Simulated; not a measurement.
## Si_i (4-fold void) (+4) in a 108-atom cell of SiC (P6_3mc)

One charge state (+4) of a self-interstitial in SiC (P6_3mc), run in a cell of 108 host atoms with 1 Si put in.

Program: an electronic-structure code. Level of theory: plane-wave PAW DFT, r2SCAN and PBEsol; relaxation and single points of a defect supercell at fixed charge in a uniform background. Results are calculated unless marked as measured.

### 1. Set-up

The cell holds 109 atoms: 55 Si and 54 C. Its edges and angles: a = 9.236 Å, b = 9.236 Å, c = 15.108 Å, α = 90.0°, β = 90.0°, γ = 120.0°. It derives from SiC (space group P6_3mc). Nearest the centre at fractional (0.667, 0.667, 0.125): Si109 at 0.00 Å, Si100 at 1.89 Å, Si88 at 1.89 Å, Si52 at 1.89 Å, Si102 at 1.89 Å, C108 at 2.18 Å, C96 at 2.18 Å, C60 at 2.18 Å. The cell carries charge +4.

Screening for the image-charge correction: ε∞ = (7.09, 7.09, 7.35), ε0 = (10.43, 10.43, 10.95), computed on the host (DFPT, PBEsol, on the r2SCAN cell), and a cell off the functional's own equilibrium shifts the ionic part.

The cell's shortest repeat is 9.2 Å.

### 2. Geometry, r2SCAN

Random displacements of about 0.05 Å break the site symmetry at the start, so that the relaxation can reach a distorted minimum if there is one. Forces are taken at one point at (¼, ¼, ¼). The cell holds 4 electrons fewer than the neutral one, with a uniform background that keeps it neutral on the whole.

qp4.relax/input.yaml reads:

```yaml
crystal:
  lattice:
    - [3.07866498, 0.0, 0.0]
    - [-1.53933249, 2.66620208, 0.0]
    - [0.0, 0.0, 15.1078644]
  atoms:
    - { symbol: Si, position: [0.33333333, 0.66666667, 0.8329854] }
    - { symbol: Si, position: [0.66666667, 0.33333333, 0.3329854] }
    - { symbol: Si, position: [0.66666667, 0.33333333, 0.66650102] }
    - { symbol: Si, position: [0.33333333, 0.66666667, 0.16650102] }
    - { symbol: Si, position: [0.0, 0.0, 0.49972248] }
    - { symbol: Si, position: [0.0, 0.0, 0.99972248] }
    - { symbol: C, position: [0.0, 0.0, 0.87436694] }
    - { symbol: C, position: [0.0, 0.0, 0.37436694] }
    - { symbol: C, position: [0.33333333, 0.66666667, 0.70799668] }
    - { symbol: C, position: [0.66666667, 0.33333333, 0.20799668] }
    - { symbol: C, position: [0.66666667, 0.33333333, 0.54152848] }
    - { symbol: C, position: [0.33333333, 0.66666667, 0.04152848] }
  supercell: [3, 3, 1]
  defects:
    - { interstitial: { symbol: Si, position: [0.666667, 0.666667, 0.124613] } }
total_charge: 4
basis:
  ecutwfc: 500
  xc_grid: 2
hamiltonian:
  xc: r2scan
  pseudopotentials: { kind: paw, paw: { folder: soft_1 } }
kpoints:
  mp_grid: { grid: [1, 1, 1], shift: [0.25, 0.25, 0.25] }
scf:
  occupations: { method: fixed }
  max_iter: 60
output:
  forces: true
  charged_corrections:
    epsilon: [7.09, 7.09, 7.35]
    static_epsilon: [10.43, 10.43, 10.95]
relax:
  f_tol: 0.02
  max_steps: 80
  random_displacement: { amplitude: 0.05, seed: 2397 }
checkpoint:
  write: "../qp4.relax.run"
  compress: false
  write_wavefunctions: true
  write_every: 100000
```

Launch:

```
dft run input.yaml --threads 4 --pin off --max-ram 15073MiB --backend cpu --events-out ev --progress --plain --runs-dir out
```

Numbers of over 12 decimals in the logs are rounded to 6 here.

The log of the run:

```text
[... repeated set-up lines and file paths are left out, and long positions are rounded to six places ...]
Engine: dft, aarch64-unknown-linux-gnu
Pseudopotentials: kind: paw
Pseudopotential: Si, paw, valence charge 4, recommended cutoff 500 eV (meta_gga), soft_1/Si.paw
Pseudopotential: C, paw, valence charge 4, recommended cutoff 500 eV (meta_gga), soft_1/C.paw
Functional definition: r2SCAN
  parameter k0 = 0.174
  parameter k1 = 0.065
  parameter a1 = 4.9479
  exchange = r2scan_x(k0 = k0, k1 = k1, a1 = a1)
  correlation = r2scan_c
Crystal: 109 atoms, lattice volume = 1116.095 Å³
Basis set: ecut = 500 eV, 28399 PW (Γ), exchange–correlation on 144×144×240 points (8 copies of the dense FFT grid, shifted against one another)
Bands: 325, of which v1, the nominal top of the filled ones, is band 216 counted from 1 (215 counted from 0)
Symmetry: 1 space group operations
k-points: 1
Non-local potential: Si, projectors of the file, l = 0: 2, l = 1: 2, l = 2: 1
Non-local potential: C, projectors of the file, l = 0: 2, l = 1: 2, l = 2: 1
PAW form: soft (Blöchl's): semilocal exchange-correlation on the pseudo side does not see the compensation charge
PAW frozen core: Si, regenerated for the run's functional (the file was generated under x = pbe(κ = 0.804, μ = 0.219515), c = pbe(β = 0.066725))
PAW frozen core: C, regenerated for the run's functional (the file was generated under x = pbe(κ = 0.804, μ = 0.219515), c = pbe(β = 0.066725))
PAW one-centre angular grid: Si, 302 points (default); XC on 160 Gauss nodes
PAW one-centre angular grid: C, 302 points (default); XC on 219 of its mesh's 2255 points in the sphere
Initial density: superposition of atomic densities (chi_scale 0.1, normalization cell, long waves kept (reshape's long-wave potential 0.13 eV rms))
Initial wavefunctions: pseudopotential atomic-orbital guess
Functional: x = r2scan, c = r2scan; τ floored in thin density (d = 2e-4 eV/Å³)
SCF iter   1: F=—  HF=-48857.728913 eV  |F-HF|=—  |Δ(HF+E_count)|=         —  Δρ=1.35e-1  dr2=2.58e2  dr2_τ=2.73e1  ethr=3.10e-3  ⟨swp⟩=5.0  Hψ=1115  notcnv=0  defer=105
preconditioner: auto → Resta (q_TF=auto, 2.329 Å⁻¹)  ε∞=3.9  [insulator: Δε(μ)=1.253 eV  Ē_g=13.592 eV  n_scr=244 (ndim 8)  ℏωp=23.1 eV  f_vac=0.000  ε∞_Penn≈3.9]
SCF iter   2: F=—  HF=-48794.447927 eV  |F-HF|=—  |Δ(HF+E_count)|=    6.33e1  Δρ=4.96e-2  dr2=3.56e1  dr2_τ=3.23e0  ethr=3.10e-3  ⟨swp⟩=5.0  Hψ=756  notcnv=0  defer=106
SCF iter   3: F=—  HF=-48797.254415 eV  |F-HF|=—  |Δ(HF+E_count)|=    2.81e0  Δρ=2.42e-2  dr2=1.80e1  dr2_τ=3.37e-1  ethr=3.10e-3  ⟨swp⟩=4.0  Hψ=515  notcnv=0  defer=106
SCF iter   4: F=—  HF=-48795.522260 eV  |F-HF|=—  |Δ(HF+E_count)|=    1.73e0  Δρ=1.33e-2  dr2=3.23e0  dr2_τ=4.74e-2  ethr=3.10e-3  ⟨swp⟩=3.0  Hψ=296  notcnv=0  defer=106
SCF iter   5: F=—  HF=-48796.754525 eV  |F-HF|=—  |Δ(HF+E_count)|=    1.23e0  Δρ=1.09e-2  dr2=1.42e1  dr2_τ=7.84e-2  ethr=7.48e-4  ⟨swp⟩=4.0  Hψ=447  notcnv=0  defer=107  recentre
SCF iter   6: F=—  HF=-48795.597888 eV  |F-HF|=—  |Δ(HF+E_count)|=    1.16e0  Δρ=3.81e-3  dr2=1.02e0  dr2_τ=4.58e-3  ethr=7.48e-4  ⟨swp⟩=3.0  Hψ=330  notcnv=0  defer=107
SCF iter   7: F=—  HF=-48795.532841 eV  |F-HF|=—  |Δ(HF+E_count)|=   6.50e-2  Δρ=2.17e-3  dr2=5.02e-1  dr2_τ=1.78e-3  ethr=2.35e-4  ⟨swp⟩=2.0  Hψ=334  notcnv=0  defer=107
SCF iter   8: F=—  HF=-48795.491422 eV  |F-HF|=—  |Δ(HF+E_count)|=   4.14e-2  Δρ=8.42e-4  dr2=5.62e-2  dr2_τ=4.33e-4  ethr=1.16e-4  ⟨swp⟩=2.0  Hψ=223  notcnv=0  defer=107
SCF iter   9: F=—  HF=-48795.496842 eV  |F-HF|=—  |Δ(HF+E_count)|=   5.42e-3  Δρ=3.46e-3  dr2=1.27e0  dr2_τ=6.53e-3  ethr=1.30e-5  ⟨swp⟩=3.0  Hψ=225  notcnv=0  defer=107  recentre
SCF iter  10: F=—  HF=-48795.514274 eV  |F-HF|=—  |Δ(HF+E_count)|=   1.74e-2  Δρ=1.90e-3  dr2=3.77e-1  dr2_τ=2.10e-3  ethr=1.30e-5  ⟨swp⟩=3.0  Hψ=347  notcnv=0  defer=107
SCF iter  11: F=—  HF=-48795.494760 eV  |F-HF|=—  |Δ(HF+E_count)|=   1.95e-2  Δρ=1.19e-3  dr2=1.52e-1  dr2_τ=7.49e-4  ethr=1.30e-5  ⟨swp⟩=3.0  Hψ=226  notcnv=0  defer=107
SCF iter  12: F=—  HF=-48795.519870 eV  |F-HF|=—  |Δ(HF+E_count)|=   2.51e-2  Δρ=6.44e-3  dr2=4.51e0  dr2_τ=2.32e-2  ethr=1.30e-5  ⟨swp⟩=4.0  Hψ=339  notcnv=0  defer=107  recentre
SCF iter  13: F=—  HF=-48795.490626 eV  |F-HF|=—  |Δ(HF+E_count)|=   2.92e-2  Δρ=2.63e-4  dr2=4.50e-3  dr2_τ=3.37e-5  ethr=1.30e-5  ⟨swp⟩=2.0  Hψ=224  notcnv=0  defer=107
SCF iter  14: F=—  HF=-48795.489964 eV  |F-HF|=—  |Δ(HF+E_count)|=   6.62e-4  Δρ=8.67e-5  dr2=2.71e-4  dr2_τ=9.32e-6  ethr=1.04e-6  ⟨swp⟩=1.0  Hψ=325  notcnv=0  defer=106
SCF iter  15: F=—  HF=-48795.489974 eV  |F-HF|=—  |Δ(HF+E_count)|=   9.83e-6  Δρ=1.61e-4  dr2=2.78e-3  dr2_τ=1.77e-5  ethr=6.28e-8  ⟨swp⟩=2.0  Hψ=383  notcnv=0  defer=106
SCF iter  16: F=—  HF=-48795.490001 eV  |F-HF|=—  |Δ(HF+E_count)|=   2.73e-5  Δρ=2.09e-4  dr2=4.65e-3  dr2_τ=2.05e-5  ethr=6.28e-8  ⟨swp⟩=1.0  Hψ=222  notcnv=0  defer=106
SCF iter  17: F=—  HF=-48795.489947 eV  |F-HF|=—  |Δ(HF+E_count)|=   5.43e-5  Δρ=7.80e-5  dr2=5.25e-4  dr2_τ=3.94e-6  ethr=6.28e-8  ⟨swp⟩=1.0  Hψ=222  notcnv=0  defer=106
SCF iter  18: F=—  HF=-48795.489969 eV  |F-HF|=—  |Δ(HF+E_count)|=   2.24e-5  Δρ=1.47e-4  dr2=2.26e-3  dr2_τ=1.47e-5  ethr=6.28e-8  ⟨swp⟩=1.0  Hψ=222  notcnv=0  defer=106  recentre
SCF iter  19: F=—  HF=-48795.489943 eV  |F-HF|=—  |Δ(HF+E_count)|=   2.61e-5  Δρ=4.04e-5  dr2=1.64e-4  dr2_τ=1.26e-6  ethr=6.28e-8  ⟨swp⟩=1.0  Hψ=222  notcnv=0  defer=106
SCF iter  20: F=—  HF=-48795.489940 eV  |F-HF|=—  |Δ(HF+E_count)|=   2.64e-6  Δρ=1.44e-5  dr2=1.66e-5  dr2_τ=3.85e-7  ethr=3.79e-8  ⟨swp⟩=1.0  Hψ=222  notcnv=0  defer=106
SCF iter  21: F=-48795.489933 eV  HF=-48795.489940 eV  |F-HF|=7.89e-6  |Δ(HF+E_count)|=   5.09e-8  Δρ=9.28e-6  dr2=8.27e-6  dr2_τ=5.36e-9  ethr=2.31e-9  ⟨swp⟩=3.0  Hψ=706  notcnv=0
SCF 1 converged in 21 iterations: F = -48795.489933 eV  dr2 = 8.27e-6
  greatest PAW one-centre occupation: 0.743 electrons in one spin orbital (limit 2), on the Si atom at site 108 (counted from 0), in its partial waves of l = 0
relax step   1: F+E_penalty+E_count = -48795.48993253 eV  Δ(F+E_penalty+E_count) = +0.000e0 eV  max|allowed force component| = 1.617e1 eV/Å  Δτ_max = 0.0000 Å  (21 SCF iters, dr2 threshold 1.00e-5 eV, accepted)
[... the SCF cycles and remarks between the steps are left out from here to the last step ...]
relax step   2: F+E_penalty+E_count = -48806.05852891 eV  Δ(F+E_penalty+E_count) = -1.057e1 eV  max|allowed force component| = 5.551e0 eV/Å  Δτ_max = 0.1999 Å  (6 SCF iters, dr2 threshold 1.00e-4 eV, accepted)
relax step   3: F+E_penalty+E_count = -48808.62711355 eV  Δ(F+E_penalty+E_count) = -2.569e0 eV  max|allowed force component| = 3.059e-1 eV/Å  Δτ_max = 0.1298 Å  (6 SCF iters, dr2 threshold 1.00e-4 eV, accepted)
relax step   4: F+E_penalty+E_count = -48808.64699400 eV  Δ(F+E_penalty+E_count) = -1.988e-2 eV  max|allowed force component| = 3.051e-1 eV/Å  Δτ_max = 0.0731 Å  (5 SCF iters, dr2 threshold 5.85e-6 eV, accepted)
relax step   5: F+E_penalty+E_count = -48808.66096062 eV  Δ(F+E_penalty+E_count) = -1.397e-2 eV  max|allowed force component| = 6.434e-2 eV/Å  Δτ_max = 0.0265 Å  (5 SCF iters, dr2 threshold 5.82e-6 eV, accepted)
SCF iter   1: F=—  HF=-48808.663397 eV  |F-HF|=—  |Δ(HF+E_count)|=         —  Δρ=3.80e-4  dr2=1.65e-3  dr2_τ=9.55e-4  ethr=5.12e-6  ⟨swp⟩=5.0  Hψ=615  notcnv=0  defer=107
SCF iter   2: F=—  HF=-48808.663461 eV  |F-HF|=—  |Δ(HF+E_count)|=   6.33e-5  Δρ=2.25e-4  dr2=4.87e-4  dr2_τ=4.05e-6  ethr=3.82e-7  ⟨swp⟩=3.0  Hψ=520  notcnv=0  defer=107
SCF iter   3: F=—  HF=-48808.663380 eV  |F-HF|=—  |Δ(HF+E_count)|=   8.03e-5  Δρ=3.43e-5  dr2=1.12e-5  dr2_τ=1.10e-6  ethr=1.13e-7  ⟨swp⟩=2.0  Hψ=403  notcnv=0  defer=107
SCF iter   4: F=—  HF=-48808.662962 eV  |F-HF|=—  |Δ(HF+E_count)|=   4.18e-4  Δρ=1.01e-5  dr2=1.03e-6  dr2_τ=7.18e-8  ethr=2.59e-9  ⟨swp⟩=2.0  Hψ=433  notcnv=0  defer=105
SCF iter   5: F=-48808.662963 eV  HF=-48808.662963 eV  |F-HF|=6.14e-9  |Δ(HF+E_count)|=   3.82e-7  Δρ=2.49e-6  dr2=6.96e-8  dr2_τ=9.55e-9  ethr=2.31e-11  ⟨swp⟩=5.0  Hψ=1101  notcnv=0
SCF 6 converged in 5 iterations: F = -48808.662963 eV  dr2 = 6.96e-8
relax step   6: F+E_penalty+E_count = -48808.66296256 eV  Δ(F+E_penalty+E_count) = -2.002e-3 eV  max|allowed force component| = 1.871e-2 eV/Å  Δτ_max = 0.0044 Å  (5 SCF iters, accepted)
NSCF: frozen V_eff on 1 k-points
the band table was solved once a step of the walk had ended and its energy, with any forces and stress, was formed, with the checks that follow a solve (1719 applications of the Hamiltonian). They found nothing against the state; [...]
iter 1 solved again at ethr=1.61e-11 eV; its pass at ethr=3.10e-3 eV (dr2=6.96e-8 eV) is discarded
SCF iter   1: F=—  HF=-48808.662963 eV  |F-HF|=—  |Δ(HF+E_count)|=         —  Δρ=2.49e-6  dr2=6.96e-8  dr2_τ=9.55e-9  ethr=1.61e-11  ⟨swp⟩=1.0  Hψ=903  notcnv=0
SCF iter   2: F=-48808.662963 eV  HF=-48808.662963 eV  |F-HF|=1.09e-8  |Δ(HF+E_count)|=   7.85e-9  Δρ=1.25e-6  dr2=1.38e-8  dr2_τ=7.25e-10  ethr=1.61e-11  ⟨swp⟩=3.0  Hψ=761  notcnv=0
SCF 7 converged in 2 iterations: F = -48808.662963 eV  dr2 = 1.38e-8
NSCF: frozen V_eff on 1 k-points
the band table was solved once a step of the walk had ended and its energy, with any forces and stress, was formed, with the checks that follow a solve (1072 applications of the Hamiltonian). They found nothing against the state; [...]
SCF converged after 2 iterations
Free energy (F): -48808.662963 eV
Harris-Foulkes:  -48808.662963 eV  (|F-HF|=1.09e-8)
Internal energy: -48808.662963 eV  (E = F + TS)
E sigma→0 (E₀):  -48808.662963 eV
Fermi energy:    9.464921 eV
--- Per-component energies (eV) ---
  E_band       = 1405.078125
  E_kinetic    = 7200.876908
  E_local      = -5099.389457  (includes V_loc(G=0)·N_el)
  E_nonlocal   = 2388.047913
  E_hartree    = 1742.528400
  E_xc         = -5494.277319
  E_vxc        = -6362.391187  (∫ρ·V_xc dr)
  E_paw        = -33989.013614  (= ΣΔE_a)
  E_vpaw       = -502.641400  (= ΣTr[D̂ρ^β])
  E_aug_tail   = 0.000814  (compensation charges beyond the density's cutoff)
  E_vtau       = 295.518137  (kinetic-family band-sum trace: ∫τ·v_τ [+ j·A + Jᵃ·Aᵃ] dr)
  E_ewald      = -15551.894998
  E_core_change = -5.541610  (= ΣΔE_core)
  E_smearing   = -0.000000  (= −TS)
  E_closure    = 0.000000  (closes the sum)
  E_deformation_potential = 73.226158  (in the stress; not in F)
  Σ components = -48808.662963   (vs F -48808.662963, Δ=0.00e0)
--- Forces (eV/Å), atoms counted from 1 ---
  atom   1  Si     0.00148571     0.00089784    -0.00609988
  atom   2  Si     0.00430518    -0.00075278     0.00471478
  [... 49 atoms left out ...]
  atom  52  Si    -0.00556113    -0.00150104    -0.00876720
  [... 7 atoms left out ...]
  atom  60  C     -0.00327528    -0.00423402     0.00185666
  [... 9 atoms left out ...]
  atom  70  C      0.00016960    -0.00107316    -0.00108246
  [... 17 atoms left out ...]
  atom  88  Si     0.00102797    -0.00184723    -0.00394088
  [... 7 atoms left out ...]
  atom  96  C      0.00860111    -0.00393643     0.00107466
  [... 3 atoms left out ...]
  atom 100  Si    -0.00069084     0.00181379    -0.00829980
  [... 1 atom left out ...]
  atom 102  Si    -0.00040572     0.00878847     0.00933329
  [... 3 atoms left out ...]
  atom 106  C      0.00060431    -0.00166562    -0.00399628
  [... 1 atom left out ...]
  atom 108  C      0.00273577    -0.00015178     0.00452417
  atom 109  Si    -0.00296446     0.00665816     0.00775056
  max |Σ_I F_I| component: 3.69e-2 eV/Å
--- Charged-cell corrections in eV (Makov–Payne, q = +4.000 e, ε = [10.430, 10.430, 10.950]) ---
  F (periodic)     = -48808.662963  (uncorrected; the corrections below are reported, never added to it)
  E_corr1          = +2.664363  (monopole, q²α_M/2ε̄L, of the cell on which ε is isotropic)
  F Makov-Payne    = -48805.998599  (F + E_corr1; no measured alignment; for a localised charge, not one spread in a band: unchecked)
  no potential alignment in this run, which stands beside a crystal: run the host's input off dft write-host-input, and read the two finished runs by dft place-levels (neither reads a slab, a wire or a sheet, whose cell leaves a vacuum)
--- Band table (eV) ---
  k-point 0: bands = ["-7.7825", "-6.4174", "-6.0801", "-5.9901", [... 317 left out ...] "18.2313", "18.2803", "18.2978", "18.3297"]
--- Relaxed structure (6 steps of the walk, 6 accepted, 0 SCFs on fresh bases) ---
  F+E_penalty+E_count = -48808.66296256 eV   max|allowed force component| = 1.871e-2 eV/Å
  atoms:
    - { symbol: Si, position: [0.111234, 0.222387, 0.831999] }
    - { symbol: Si, position: [0.222520, 0.111444, 0.334484] }
    [... 49 atoms left out ...]
    - { symbol: Si, position: [0.415783, 0.540495, 0.174954] }
    [... 7 atoms left out ...]
    - { symbol: C, position: [0.453018, 0.559557, 0.044276] }
    [... 9 atoms left out ...]
    - { symbol: C, position: [0.558999, 0.775012, 0.205907] }
    [... 17 atoms left out ...]
    - { symbol: Si, position: [0.791386, 0.542414, 0.174450] }
    [... 7 atoms left out ...]
    - { symbol: C, position: [0.774113, 0.559689, 0.044230] }
    [... 3 atoms left out ...]
    - { symbol: Si, position: [0.793432, 0.918361, 0.175036] }
    [... 1 atom left out ...]
    - { symbol: Si, position: [0.667484, 0.665825, 0.977910] }
    [... 3 atoms left out ...]
    - { symbol: C, position: [0.882219, 0.775168, 0.205821] }
    [... 1 atom left out ...]
    - { symbol: C, position: [0.774255, 0.880903, 0.044288] }
    - { symbol: Si, position: [0.666115, 0.668145, 0.119746] }
```

It took 3.1 min on 4 threads of Arm Neoverse V2, shared host; peak memory 3 GiB; 12 min of CPU time.

The steps of the relaxation:

| step | energy less that of the first step (eV) | largest force component (eV/Å) |
| --- | --- | --- |
| 1 | 0.0000 | 16.1731 |
| 2 | -10.5686 | 5.5509 |
| 3 | -13.1372 | 0.3059 |
| 4 | -13.1571 | 0.3051 |
| 5 | -13.1710 | 0.0643 |
| 6 | -13.1730 | 0.0187 |

The atoms that moved most (Å, from the sites as typed, ahead of the random displacement, the mean shift of all atoms taken out):

| atom | dx | dy | dz | length |
| --- | --- | --- | --- | --- |
| Si102 | 0.011 | -0.009 | -0.330 | 0.330 |
| Si100 | 0.008 | 0.233 | 0.129 | 0.267 |
| Si52 | -0.196 | -0.123 | 0.128 | 0.264 |
| Si88 | 0.186 | -0.108 | 0.120 | 0.246 |
| C103 | 0.008 | -0.006 | -0.175 | 0.176 |
| C82 | -0.003 | 0.114 | 0.065 | 0.131 |
| C22 | -0.099 | -0.053 | 0.063 | 0.129 |
| C94 | 0.080 | -0.046 | 0.061 | 0.111 |

The largest force component ends at 0.0187 eV/Å, within the tolerance of 0.02 eV/Å. The energy fell by 13.17 eV, counted from the randomly displaced start.

Neighbours of Si109 at the end:

| atom | distance (Å) |
| --- | --- |
| C108 | 2.048 |
| C60 | 2.051 |
| C96 | 2.073 |
| Si102 | 2.143 |
| C70 | 2.150 |
| C106 | 2.163 |
| C58 | 2.166 |
| Si100 | 2.169 |
| Si52 | 2.169 |
| Si88 | 2.171 |

(Part 1 of 2 ends here.)

[Logs are printed without paths, hosts, clocks, repeated set-up lines and the standing remarks that a program may print on its own settings, such as how far it seeks lower states.]

[Hosts, paths, dates, database ids (printed as entryN), source tags and the programs' standing remarks are cut or masked in the printed files.]

[A defect's name tells the site on which it was built; relaxed atoms can leave that site.]

[For some hosts the program warned that the k-mesh of the response run may be too coarse for force constants and the static dielectric constant; such warnings are not shown here.]
